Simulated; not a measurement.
# C_O (0) in a 54-atom cell of SrO (Fm-3m), part 3 of 3

Wanted: the geometry of C_O at charge 0 in SrO (Fm-3m), and the states that it brings. We take a cell of 54 host atoms with 1 O taken out and 1 C put in.

Plane-wave PAW DFT, r2SCAN; relaxation and single points of a defect supercell.

So far. Step 3 (Single point): Under r2SCAN at the first k-point of a 2×2×2 shifted mesh, the highest filled state is spin down, spread over 2 of 54 atoms, and the lowest empty one, 1.09 eV above it, is spin down, spread over 2 of 54 atoms.

**3. Single point (continued)**

Level of this step: plane-wave PAW DFT, r2SCAN; single point of a neutral defect supercell on the structure relaxed with r2SCAN; PAW set soft_1.

Valence density in the ac plane at fractional y = 0.667, through the centre, with atoms of O and C within 0.45 Å of it. It is the smooth field of the valence electrons, not physical close to the nuclei.

Ten steps, logarithmic in the rise over the least value, from '_' (0.1 e/Å³) to '@' (6.9 e/Å³), each cell a mean:
```
@@%%**--..____..==##@@@@##==..____..--**%%@@%%++::______::++%%
****++--..______..--++**++==::______..--++****==::..______::==
::----::..________..::----::..__________..------::__________..
______________________________________________..______________
______________......______________........______________......
--..________..--====--::________..::======--..________::--====
##==::______..==**####++--..____..--++##%%**==..______::==**%%
@@%%++::____..--**@@@@%%**--______::++%%@@@@##==..____..==##@@
@@%%**--..____..==##@@@@##==..____..--**%%@@%%++::______::++%%
****++--..______..--++**++==::______..::==****==::..______::==
::----::..__________..::--::..__________..::::::..__________..
______________________________________________________________
______________......______________..::::....____________......
--..________..--====--::________..::--====--..________::--====
##++::______..==**####++--..____..--==****++--::______::==**%%
@@%%++::____..--**@@@@%%**::______::==******++--..____..==##@@
@@%%**--..____..==##@@@@##==..____..--++******==::______::++%%
****++--..______..--++**++==::______..--==++++==::..______::==
::----::..________..::::--::..________..::------::..________..
____________________________________________......____________
______________......______________......________________......
--..________..--====--::________..::--==--::..________..--====
##++::______..==**####++--..____..--++####**--..______::==**##
@@%%++::____..--**@@@@%%**::______::++%%@@@@**--..____..==##@@
```
Columns run along a (10.9 Å), rows up along c (10.9 Å). Atoms in or near the plane, at fractional coordinates: O at (0.00, 0.00), O at (0.00, 0.33), O at (0.00, 0.67), O at (0.33, 0.00), O at (0.33, 0.33), O at (0.33, 0.67), O at (0.67, 0.00), C at (0.67, 0.33), O at (0.67, 0.67).

Electrostatic potential energy in the ac plane at fractional y = 0.667, through the centre, with atoms of O and C within 0.45 Å of it. With pseudopotentials it is smooth inside the atoms' cores, unlike the true potential.

Ten even steps from '_' (-29 eV) to '@' (12 eV), each cell a mean:
```
__..**@@@@@@@@@@@@++..__==@@@@@@@@@@@@**..__::%%@@@@@@@@@@%%--
##**%%@@@@@@@@@@@@@@%%**##@@@@@@@@@@@@@@%%****@@@@@@@@@@@@@@@@
@@@@@@@@@@@@@@@@@@@@@@@@@@@@@@@@@@@@@@@@@@@@@@@@@@@@@@@@@@@@@@
@@@@@@@@@@@@@@@@@@@@@@@@@@@@@@@@@@@@@@@@@@@@@@@@@@@@@@@@@@@@@@
@@@@@@@@@@@@@@@@@@@@@@@@@@@@@@@@@@@@@@@@@@@@@@@@@@@@@@@@@@@@@@
@@@@@@@@@@@@@@@@@@@@@@@@@@@@@@@@@@@@@@@@@@@@@@@@@@@@@@@@@@@@@@
++@@@@@@@@@@@@@@**::==%%@@@@@@@@@@@@%%--::**@@@@@@@@@@@@@@++--
__--%%@@@@@@@@@@**____..##@@@@@@@@@@%%::____==@@@@@@@@@@@@==__
__..**@@@@@@@@@@@@++..__==@@@@@@@@@@@@##::__::%%@@@@@@@@@@%%--
##**%%@@@@@@@@@@@@@@%%**%%@@@@@@@@@@@@@@@@####@@@@@@@@@@@@@@@@
@@@@@@@@@@@@@@@@@@@@@@@@@@@@@@@@@@@@@@@@@@@@@@@@@@@@@@@@@@@@@@
@@@@@@@@@@@@@@@@@@@@@@@@@@@@@@@@@@@@@@@@@@@@@@@@@@@@@@@@@@@@@@
@@@@@@@@@@@@@@@@@@@@@@@@@@@@@@@@@@@@@@@@@@@@@@@@@@@@@@@@@@@@@@
@@@@@@@@@@@@@@@@@@@@@@@@@@@@@@@@@@@@@@@@@@@@@@@@@@@@@@@@@@@@@@
++%%@@@@@@@@@@@@**::==%%@@@@@@@@@@@@##--::**@@@@@@@@@@@@@@++::
__--%%@@@@@@@@@@**____..##@@@@@@@@@@##..____==%%@@@@@@@@@@==__
__..**@@@@@@@@@@@@==____==@@@@@@@@@@@@**..__..##@@@@@@@@@@%%--
##**%%@@@@@@@@@@@@@@%%**%%@@@@@@@@@@@@@@%%****%%@@@@@@@@@@@@@@
@@@@@@@@@@@@@@@@@@@@@@@@@@@@@@@@@@@@@@@@@@@@@@@@@@@@@@@@@@@@@@
@@@@@@@@@@@@@@@@@@@@@@@@@@@@@@@@@@@@@@@@@@@@@@@@@@@@@@@@@@@@@@
@@@@@@@@@@@@@@@@@@@@@@@@@@@@@@@@@@@@@@@@@@@@@@@@@@@@@@@@@@@@@@
@@@@@@@@@@@@@@@@@@@@@@@@@@@@@@@@@@@@@@@@@@@@@@@@@@@@@@@@@@@@@@
++@@@@@@@@@@@@@@##--==##@@@@@@@@@@@@%%====##@@@@@@@@@@@@@@++--
__--%%@@@@@@@@@@**____..##@@@@@@@@@@%%::____**@@@@@@@@@@@@==__
```
Columns run along a (10.9 Å; values clipped at the 3rd and 97th percentile), rows up along c (10.9 Å). Atoms in or near the plane, at fractional coordinates: O at (0.00, 0.00), O at (0.00, 0.33), O at (0.00, 0.67), O at (0.33, 0.00), O at (0.33, 0.33), O at (0.33, 0.67), O at (0.67, 0.00), C at (0.67, 0.33), O at (0.67, 0.67).

From the caveats of place-levels on the r2SCAN run of this state at a 2×2×2 shifted mesh, each cut to its opening words:

- charge 0 (2 μB): its alignment with the host at atomic sites is doubtful: the cell is too small to show whether the defect's potential has decayed: take a larger one
- charge 0 (2 μB): flagged: stability check not made

**4. Outcome**

```yaml
charge: 0
total_moment: 2.00 μB, locked in the input
energy_gained_in_the_first_finished_relaxation_of_this_state_as_set_up: 0.71 eV, from the randomly displaced start
largest_displacement_from_the_ideal_sites: 0.12 Å
neighbours_of_c52: Sr 2.64, Sr 2.64, Sr 2.65, Sr 2.65, Sr 2.70, Sr 2.70 Å
move_of_c52_off_its_site: 0.00 Å
highest_filled_state_at_the_first_k_point: spin down, spread over 2 of 54 atoms
lowest_empty_state_at_the_first_k_point: 1.09 eV above it, spin down, spread over 2 of 54 atoms
largest_moment_in_an_atom_s_sphere: 1.31 μB on C52
largest_contact_hyperfine_coupling: 42 MHz (13C, C52)
```

At charge 0 the cell relaxes by 0.71 eV from its start (a figure that depends in part on that start) in its first finished relaxation; after the last one (r2SCAN) atoms stand up to 0.12 Å from the ideal sites; at the first k-point the highest filled state is spread over 2 of 54 atoms and the lowest empty one lies 1.09 eV above it. place-levels (r2SCAN) holds charge 0 at 2 μB (lowest) and 0 μB (1.25 eV over the lowest), and puts (+1/0) at 1.64 eV and (0/−1) at 2.62 eV above the valence top, with a gap of 3.80 eV. The energy fell by 0.714 eV from the randomly displaced start; against the sites as typed, Sr33 ends farthest off, by 0.12 Å, once the mean shift is taken out. What this leaves open: r2SCAN makes the gap too small and tends to spread out bound carriers.

Wall times in the study that this comes from, which may hold more runs than are used here, on shared hosts:

| run | level | formula | atoms | charge | k-mesh | cutoff | hardware | runs | wall time |
| --- | --- | --- | --- | --- | --- | --- | --- | --- | --- |
| relaxation of atoms | r2SCAN | Sr27CO26 | 54 | -2 to 0 | 1×1×1 | 500 eV | 4 threads of Intel Xeon Platinum 8223CL at 3.00GHz (Skylake/Cascade Lake) | 2 | 96 s to 2.4 min each |
| relaxation of atoms | r2SCAN, spin-polarised | Sr27CO26 | 54 | -1 to +1 | 1×1×1 | 500 eV | 4 threads of Intel Xeon Platinum 8223CL at 3.00GHz (Skylake/Cascade Lake) | 4 | 2.6 to 6.6 min each |
| write-host-input (post-processing) | r2SCAN | SrO | 2 | 0 | – | – | 4 threads of Intel Xeon Platinum 8223CL at 3.00GHz (Skylake/Cascade Lake) | 2 | 0.58 to 0.7 s each |
| SCF | r2SCAN | SrO | 54 | 0 | 1×1×1 to 2×2×2 | 500 eV | 4 threads of Intel Xeon Platinum 8223CL at 3.00GHz (Skylake/Cascade Lake) | 2 | 14 to 23 s each |
| SCF and bands | r2SCAN | SrO | 2 | 0 | 9×9×9 | 500 eV | 4 threads of Intel Xeon Platinum 8223CL at 3.00GHz (Skylake/Cascade Lake) | 2 | 1.4 s each |
| SCF, from a saved state | r2SCAN | Sr27CO26 | 54 | -2 to 0 | 2×2×2 | 500 eV | 4 threads of Intel Xeon Platinum 8223CL at 3.00GHz (Skylake/Cascade Lake) | 6 | 78 s to 2 min each |
| SCF and fields at the nuclei, from a saved state | r2SCAN, spin-polarised | Sr27CO26 | 54 | -1 to +1 | 2×2×2 | 500 eV | 4 threads of Intel Xeon Platinum 8223CL at 3.00GHz (Skylake/Cascade Lake) | 4 | 2.9 to 5.4 min each |
| place-levels (post-processing) | r2SCAN | Sr27CO26 | 54 | 0 | – | – | 4 threads of Intel Xeon Platinum 8223CL at 3.00GHz (Skylake/Cascade Lake) | 1 | 0.88 s |
| cell relaxation | r2SCAN | SrO | 2 | 0 | 9×9×9 | 500 eV | 4 threads of Arm Neoverse V1 | 1 | 3.6 s |
| DFPT phonons | PBEsol | SrO | 2 | 0 | 8×8×8 | 420 eV | 4 threads of Arm Neoverse V1 | 1 | 8 s |
| SCF | r2SCAN | SrO | 2 to 54 | 0 | 1×1×1 to 9×9×9 | 500 eV | 4 threads of Arm Neoverse V1 | 2 | 0.72 to 12 s each |
| relaxation of atoms | r2SCAN, spin-polarised | O | 2 | 0 | 1×1×1 | 500 eV | 2 threads of Arm Neoverse V2 | 1 | 3.1 min |
| cell relaxation | r2SCAN | C; Sr | 1 to 2 | 0 | 11×11×11 to 13×13×13 | 500 eV | 2 threads of Arm Neoverse V2 | 2 | 7.3 to 8.9 s each |

Each time is that of one step. Some steps read the files of earlier runs, which need not all be listed here.

[Logs are printed without paths, hosts, clocks, repeated set-up lines and the standing remarks that a program may print on its own settings, such as how far it seeks lower states.]

[Hosts, paths, dates, database ids (printed as entryN), source tags and the programs' standing remarks are cut or masked in the printed files.]

[A defect's name tells the site on which it was built; relaxed atoms can leave that site.]

[For some hosts the program warned that the k-mesh of the response run may be too coarse for force constants and the static dielectric constant; such warnings are not shown here.]
